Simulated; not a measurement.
# Screening in CdMoO4 (I4_1/a), part 2 of 2

Aim: the electronic dielectric constant of CdMoO4 (I4_1/a) by perturbation theory, a sum over states and the RPA step of G0W0.

Linear response on LDA, plane waves, PAW. Known limits of the many-body steps: not at the basis limit; d shell near the gap, gap tends to lie low; no spin-orbit coupling.

So far. Step 2 (Response to a homogeneous field): One over ε∞ averages 0.20, somewhat under the quarter of exact exchange in PBE0.

### 3. Independent-particle spectrum

The independent-particle spectrum shows where the oscillator strength lies, before excitons and local fields.

This step: independent-particle optics on LDA, plane waves, PAW.

Input file input.yaml:

```yaml
crystal:
  lattice:
    - [-2.578, 2.578, 5.598]
    - [2.578, -2.578, 5.598]
    - [2.578, 2.578, -5.598]
  atoms:
    - { symbol: Cd, position: [0.75, 0.25, 0.5] }
    - { symbol: Cd, position: [0.0, 0.0, 0.0] }
    - { symbol: Mo, position: [0.25, 0.75, 0.5] }
    - { symbol: Mo, position: [0.5, 0.5, 0.0] }
    - { symbol: O, position: [0.0069584136, 0.907320453, 0.5872757431] }
    - { symbol: O, position: [0.657320453, 0.57004471, 0.4003620394] }
    - { symbol: O, position: [0.32004471, 0.4196826705, 0.4127242569] }
    - { symbol: O, position: [0.1696826705, 0.2569584136, 0.5996379606] }
    - { symbol: O, position: [0.7430415864, 0.342679547, 0.9127242569] }
    - { symbol: O, position: [0.092679547, 0.67995529, 0.0996379606] }
    - { symbol: O, position: [0.42995529, 0.8303173295, 0.0872757431] }
    - { symbol: O, position: [0.5803173295, 0.9930415864, 0.9003620394] }
kpoints:
  mp_grid: { grid: [6, 6, 6] }
hamiltonian:
  xc: lda
scf:
  occupations: { method: fixed }
  n_extra_bands: 102
output:
  optics: { e_range: [0, 25], de: 0.1, sigma: 0.2 }
```

Started as:

```console
> dft run input.yaml --threads 3 --pin off --max-ram 92160MiB --backend cuda --events-out ev --progress --plain --runs-dir out --devices 1 --max-vram 13GiB
```

Numbers of over 12 decimals in the logs are rounded to 6 here.

Log:

```text
[...]
GPUs: using 1 of 1 available (devices: 1).
[...]
GPU FFT provider: cuFFT
GPU libraries: cuBLAS 13.8.2, cuFFT 12.4.0, cuSOLVER 12.3.4
Crystal: 12 atoms, lattice volume = 148.819 Å³
Basis set: ecut = 420 eV, 2899 PW (Γ)
Bands: 160, of which v1, the nominal top of the filled ones, is band 58 counted from 1 (57 counted from 0)
Symmetry: 8 space group operations
[...]
k-points: 36 of 216
[...]
GPU buffer pool allocated for 91125 grid points (all kernels)
[...]
SCF iter   1: F=—  HF=-30364.170348 eV  |F-HF|=—  |Δ(HF+E_count)|=         —  Δρ=1.84e-2  dr2=4.24e-1  ethr=1.77e-3  ⟨swp⟩=4.0  Hψ=19154  notcnv=0  defer=3519
[...]
SCF iter  10: F=-30364.061480 eV  HF=-30364.061480 eV  |F-HF|=3.64e-12  |Δ(HF+E_count)|=   4.66e-9  Δρ=4.69e-8  dr2=2.43e-12  ethr=1.00e-12  ⟨swp⟩=12.3  Hψ=43225  notcnv=0
SCF 1 converged in 10 iterations: F = -30364.061480 eV  dr2 = 2.43e-12
[...]
Optics k sum: 0 of 36 k-points
Optics k sum: 2 of 36 k-points
[...]
Optics k sum: 36 of 36 k-points
[...]
SCF converged after 10 iterations
Free energy (F): -30364.061480 eV
[...]
Internal energy: -30364.061480 eV  (E = F + TS)
E sigma→0 (E₀):  -30364.061480 eV
Fermi energy:    8.508060 eV
[...]
--- Band table (eV; the first three rows and the last of 36) ---
  k-point 0: bands = [... 54 lower, 7.9366, 8.2674, 8.5057, 8.5057, 10.8534, 12.1239, 12.3905, 12.5476, ... 98 higher]
  k-point 1: bands = [... 54 lower, 8.0446, 8.1360, 8.2344, 8.5081, 11.2260, 12.2104, 12.3778, 12.5068, ... 98 higher]
  k-point 2: bands = [... 54 lower, 7.8334, 7.9965, 8.0182, 8.3103, 11.9045, 12.3953, 12.4109, 12.6000, ... 98 higher]
  k-point 35: bands = [... 54 lower, 8.2746, 8.2746, 8.4010, 8.4010, 11.0668, 11.0668, 12.5044, 12.5044, ... 98 higher]
```

Wall time 95 s (1 × NVIDIA H100 80GB HBM3 (shared by 6 runs) with 3 threads of AMD EPYC 7R13 (Zen 3), shared host); peak memory 3.4 GiB.

Numbers from this step:

- ε∞ without local fields (xx, yy, zz): 6.262, 6.262, 5.835
- electrons in the f-sum (xx, yy, zz): 73.68, 73.68, 73.92
- bands in the explicit sum (the static value is completed to all bands): 160

The sum gives ε∞ = 6.26 and 5.83 without local fields.

Independent particles, no local fields, Gaussian width 0.2 eV. Table of ε₂ by photon energy; read off at these points:

| photon energy (eV) | xx=yy | zz |
| --- | --- | --- |
| 2.00 | 6.8e-4 | 5.8e-5 |
| 2.50 | 0.244 | 0.0685 |
| 3.00 | 1.25 | 0.705 |
| 3.50 | 2.45 | 1.81 |
| 4.00 | 7.58 | 6.12 |
| 4.20 | 9.24 | 6.61 |
| 4.50 | 8.11 | 6.93 |
| 4.70 | 6.36 | 7.63 |
| 5.00 | 4.53 | 5.15 |
| 5.50 | 3.87 | 3.18 |
| 6.00 | 5.02 | 4.01 |
| 6.50 | 7.46 | 5.58 |
| 7.00 | 9.88 | 8.93 |
| 7.10 | 9.91 | 9.05 |
| 7.50 | 7.80 | 7.10 |
| 8.00 | 5.26 | 4.87 |
| 8.50 | 4.41 | 4.94 |
| 9.00 | 3.02 | 4.23 |
| 9.50 | 2.41 | 3.19 |
| 10.00 | 2.41 | 2.72 |
| 10.50 | 1.97 | 2.32 |
| 11.00 | 1.89 | 2.18 |
| 11.50 | 1.72 | 1.58 |
| 12.00 | 1.95 | 1.68 |
| 12.50 | 1.74 | 1.67 |
| 13.00 | 1.73 | 1.91 |
| 13.50 | 1.65 | 1.59 |
| 14.00 | 1.64 | 1.57 |
| 14.50 | 1.78 | 1.27 |
| 15.00 | 1.66 | 1.35 |
| 15.50 | 1.83 | 1.32 |
| 16.00 | 1.71 | 1.39 |
| 16.50 | 1.33 | 1.40 |
| 17.00 | 1.22 | 1.32 |
| 17.50 | 1.28 | 1.37 |
| 18.00 | 1.35 | 1.72 |
| 18.50 | 1.27 | 1.73 |
| 19.00 | 1.30 | 1.62 |
| 19.50 | 1.51 | 1.61 |
| 20.00 | 1.50 | 1.34 |
| 20.50 | 1.17 | 0.930 |
| 21.00 | 1.04 | 0.849 |
| 21.50 | 1.13 | 1.20 |
| 22.00 | 1.09 | 1.16 |
| 22.50 | 0.905 | 0.891 |
| 23.00 | 0.888 | 0.843 |
| 23.50 | 0.837 | 0.848 |
| 24.00 | 0.843 | 0.810 |
| 24.50 | 0.799 | 0.847 |
| 25.00 | 0.775 | 0.818 |

Independent particles, no local fields, Gaussian width 0.2 eV. Loss function against photon energy; read off at these points:

| photon energy (eV) | xx=yy | zz |
| --- | --- | --- |
| 2.00 | 1.4e-5 | 1.4e-6 |
| 2.50 | 0.00379 | 0.00134 |
| 3.00 | 0.0157 | 0.0107 |
| 3.50 | 0.0235 | 0.0191 |
| 4.00 | 0.0432 | 0.0514 |
| 4.50 | 0.0987 | 0.0779 |
| 5.00 | 0.142 | 0.158 |
| 5.50 | 0.0958 | 0.114 |
| 6.00 | 0.0760 | 0.0838 |
| 6.50 | 0.0867 | 0.0853 |
| 7.00 | 0.0930 | 0.0927 |
| 7.50 | 0.127 | 0.140 |
| 8.00 | 0.176 | 0.204 |
| 8.50 | 0.215 | 0.201 |
| 9.00 | 0.280 | 0.231 |
| 9.50 | 0.402 | 0.304 |
| 10.00 | 0.412 | 0.361 |
| 10.50 | 0.508 | 0.431 |
| 11.00 | 0.523 | 0.449 |
| 11.30 | 0.561 | 0.624 |
| 11.50 | 0.515 | 0.612 |
| 12.00 | 0.471 | 0.553 |
| 12.50 | 0.516 | 0.508 |
| 13.00 | 0.513 | 0.484 |
| 13.50 | 0.508 | 0.565 |
| 14.00 | 0.485 | 0.585 |
| 14.50 | 0.485 | 0.637 |
| 15.00 | 0.507 | 0.559 |
| 15.50 | 0.480 | 0.542 |
| 16.00 | 0.559 | 0.502 |
| 16.50 | 0.719 | 0.529 |
| 16.70 | 0.748 | 0.532 |
| 17.00 | 0.642 | 0.530 |
| 17.50 | 0.606 | 0.443 |
| 18.00 | 0.598 | 0.442 |
| 18.50 | 0.634 | 0.506 |
| 19.00 | 0.566 | 0.563 |
| 19.50 | 0.529 | 0.582 |
| 20.00 | 0.640 | 0.745 |
| 20.40 | 0.787 | 0.979 |
| 20.50 | 0.775 | 0.972 |
| 21.00 | 0.834 | 0.755 |
| 21.50 | 0.740 | 0.645 |
| 22.00 | 0.827 | 0.771 |
| 22.40 | 0.933 | 0.943 |
| 22.50 | 0.925 | 0.950 |
| 23.00 | 0.879 | 0.851 |
| 23.50 | 0.893 | 0.857 |
| 24.00 | 0.893 | 0.821 |
| 24.50 | 0.880 | 0.780 |
| 25.00 | 0.880 | 0.837 |

Independent particles, no local fields, Gaussian width 0.2 eV. ε₁ against photon energy:

| photon energy (eV) | xx=yy | zz |
| --- | --- | --- |
| 0.0 | 6.19 | 5.76 |
| 0.5 | 6.23 | 5.80 |
| 1.0 | 6.36 | 5.91 |
| 1.5 | 6.62 | 6.11 |
| 2.0 | 7.07 | 6.47 |
| 2.5 | 8.02 | 7.16 |
| 3.0 | 8.84 | 8.09 |
| 3.5 | 9.90 | 9.58 |
| 4.0 | 10.9 | 9.04 |
| 4.5 | 4.05 | 6.39 |
| 5.0 | 3.37 | 2.46 |
| 5.5 | 5.04 | 4.22 |
| 6.0 | 6.39 | 5.64 |
| 6.5 | 5.51 | 5.86 |
| 7.0 | 2.93 | 4.07 |
| 7.5 | -0.894 | 0.405 |
| 8.0 | -1.49 | -0.361 |
| 8.5 | -1.02 | 0.327 |
| 9.0 | -1.29 | -0.637 |
| 9.5 | -0.423 | -0.547 |
| 10.0 | -0.193 | -0.390 |
| 10.5 | 0.0619 | -0.0705 |
| 11.0 | 0.197 | -0.339 |
| 11.5 | 0.613 | 0.284 |
| 12.0 | 0.583 | 0.462 |
| 12.5 | 0.587 | 0.708 |
| 13.0 | 0.608 | 0.549 |
| 13.5 | 0.723 | 0.531 |
| 14.0 | 0.831 | 0.462 |
| 14.5 | 0.702 | 0.620 |
| 15.0 | 0.718 | 0.766 |
| 15.5 | 0.674 | 0.834 |
| 16.0 | 0.368 | 0.915 |
| 16.5 | 0.287 | 0.830 |
| 17.0 | 0.645 | 0.865 |
| 17.5 | 0.691 | 1.10 |
| 18.0 | 0.663 | 0.965 |
| 18.5 | 0.620 | 0.655 |
| 19.0 | 0.781 | 0.509 |
| 19.5 | 0.755 | 0.418 |
| 20.0 | 0.307 | 0.0527 |
| 20.5 | 0.381 | 0.302 |
| 21.0 | 0.407 | 0.635 |
| 21.5 | 0.502 | 0.647 |
| 22.0 | 0.356 | 0.398 |
| 22.5 | 0.399 | 0.380 |
| 23.0 | 0.471 | 0.529 |
| 23.5 | 0.486 | 0.520 |
| 24.0 | 0.484 | 0.575 |
| 24.5 | 0.520 | 0.608 |
| 25.0 | 0.529 | 0.555 |

### 4. RPA screening from the G0W0 run

Now the one-shot GW correction: screening in the RPA, then the self-energy of the levels asked for.

This step: G0W0 on LDA, plane waves, PAW.

input.yaml, as its differences from that of step 3:

```diff
@@ -19,3 +19,3 @@
 kpoints:
-  mp_grid: { grid: [6, 6, 6] }
+  mp_grid: { grid: [4, 4, 4] }
 hamiltonian:
@@ -24,4 +24,7 @@
   occupations: { method: fixed }
-  n_extra_bands: 102
-output:
-  optics: { e_range: [0, 25], de: 0.1, sigma: 0.2 }
+gw:
+  n_empty_bands: 816
+  ecut_chi: 180.0
+  qp_bands: [v4, c4]
+  qp_kpoints: band_edges
+  screening: { model: contour_deformation }
```

Log:

```text
GPUs: using 1 of 1 available (devices: 1).
[...]
GPU FFT provider: cuFFT
GPU libraries: cuBLAS 13.8.2, cuFFT 12.4.0, cuSOLVER 12.3.4
Crystal: 12 atoms, lattice volume = 148.819 Å³
Basis set: ecut = 420 eV, 2899 PW (Γ)
Bands: 70, of which v1, the nominal top of the filled ones, is band 58 counted from 1 (57 counted from 0)
Symmetry: 8 space group operations
[...]
k-points: 14 of 64
[...]
0    62     12.5476   -16.9678    -4.4824   -22.6786  0.7508    13.8024    13.7761  root
[...]
13    59     11.0668   -13.9348    -4.6102   -19.6620  0.7858    12.1989    12.1838  root
    13    60     11.0668   -13.9348    -4.6102   -19.6620  0.7858    12.1989    12.1838  root
    13    61     12.5044   -16.9812    -4.5678   -22.7800  0.7493    13.7626    13.7354  root
    13    62     12.5044   -16.9812    -4.5678   -22.7800  0.7493    13.7626    13.7354  root
[key lines of the parts left out:]
SCF converged after 8 iterations
Free energy (F): -30364.062312 eV
Fermi energy:    8.505778 eV
```

The job ended after 3.2 min (1 × NVIDIA H100 80GB HBM3 (shared by 6 runs) with 3 threads; peak memory 3.5 GiB; 5.3 min of CPU time).

This step gave:

* bands summed: 874
* RPA ε∞ on this mesh (eigenvalues): 4.823, 4.974, 4.974
* plane waves in the screening matrix: 833
* G0W0 gap on the mesh: 3.882 eV
* k of the valence top: 0, 0, 0
* k of the conduction bottom: 0.25, 0.25, -0.25
* starting gap on the mesh: 2.298 eV
* least direct G0W0 gap on the computed points: 3.931 eV

The gap on the mesh goes from 2.30 eV to 3.88 eV, a correction of +1.58 eV. Between the two edge states, bare exchange in place of the xc potential would open the gap by 10.47 eV, and correlation takes back 8.88 eV.

Mean over the mesh in bins of 0.25 1/Å. Static inverse dielectric function, diagonal against length of q+G:

| length of q+G (Å⁻¹) | static inverse dielectric function, diagonal |
| --- | --- |
| 0.32 | 0.221 |
| 0.52 | 0.247 |
| 0.75 | 0.290 |
| 1.02 | 0.347 |
| 1.26 | 0.410 |
| 1.51 | 0.475 |
| 1.75 | 0.538 |
| 2.00 | 0.597 |
| 2.24 | 0.649 |
| 2.50 | 0.697 |
| 2.75 | 0.738 |
| 3.00 | 0.773 |
| 3.26 | 0.803 |
| 3.50 | 0.828 |
| 3.76 | 0.849 |
| 4.00 | 0.867 |
| 4.25 | 0.883 |
| 4.50 | 0.897 |
| 4.75 | 0.909 |
| 5.00 | 0.921 |
| 5.25 | 0.931 |
| 5.50 | 0.940 |
| 5.75 | 0.948 |
| 6.00 | 0.955 |
| 6.25 | 0.962 |
| 6.50 | 0.967 |
| 6.75 | 0.972 |

### 5. The values together

Times are wall times on 1 × NVIDIA H100 80GB HBM3 (shared by 6 runs) with 3 threads of AMD EPYC 7R13 (Zen 3), shared host, good to a factor of about two.

| method | mesh | ε∞, low | middle | high | mean | time |
| --- | --- | --- | --- | --- | --- | --- |
| perturbation theory (local fields and xc kernel) | 6×6×6 (response on 216 points) | 4.96 | 5.11 | 5.11 | 5.06 | 2.3 min |
| sum over states (no local fields) | 6×6×6 | 5.83 | 6.26 | 6.26 | 6.12 | 95 s |
| RPA with local fields, on the GW mesh | 4×4×4 | 4.82 | 4.97 | 4.97 | 4.92 | 3.2 min |

### 6. What came out

```
perturbation theory (local fields and xc kernel) : 4.96, 5.11, 5.11
sum over states (no local fields)                : 5.83, 6.26, 6.26
RPA with local fields, on the GW mesh            : 4.82, 4.97, 4.97
```

Mean Born effective charge: Cd1 3.05, Mo3 5.05, O5 -2.02 e. Distinct peaks of the ε₂ (xx=yy) stand at 4.2 and 7.1 eV; the one at 7.1 eV is strongest. The most distinct maxima of the loss function (xx=yy) lie at 16.7 and 22.4 eV, the highest at 22.4 eV. The sum without local fields gives 6.12 in the mean against 5.06 by perturbation theory; local fields lower ε∞ and the xc kernel gives part of it back, though the sum also carries the error of its own mesh. The RPA values on the 4×4×4 mesh average 0.97 times those of perturbation theory (means 4.92 and 5.06). Without the xc kernel RPA should lie a little lower, and the mean does, by little. LDA usually puts the gap too low, which tends to raise ε∞. Ions are clamped, so the lattice part of the static constant is not in these numbers.

[Paths, hosts, dates, memory and timing lines, banners, echoed tables and standing remarks are left out of the program output.]

[Logs are printed without paths, hosts, clocks, repeated set-up lines and the standing remarks that a program may print on its own settings, such as how far it seeks lower states.]

[Runs of the session that timed out or met a known fault of the program may be left out.]

[Cells called generated may have been cut or substituted from an entry of the Crystallography Open Database or the Materials Project.]

[Hosts, paths, dates, database ids (printed as entryN), source tags and the programs' standing remarks are cut or masked in the printed files.]
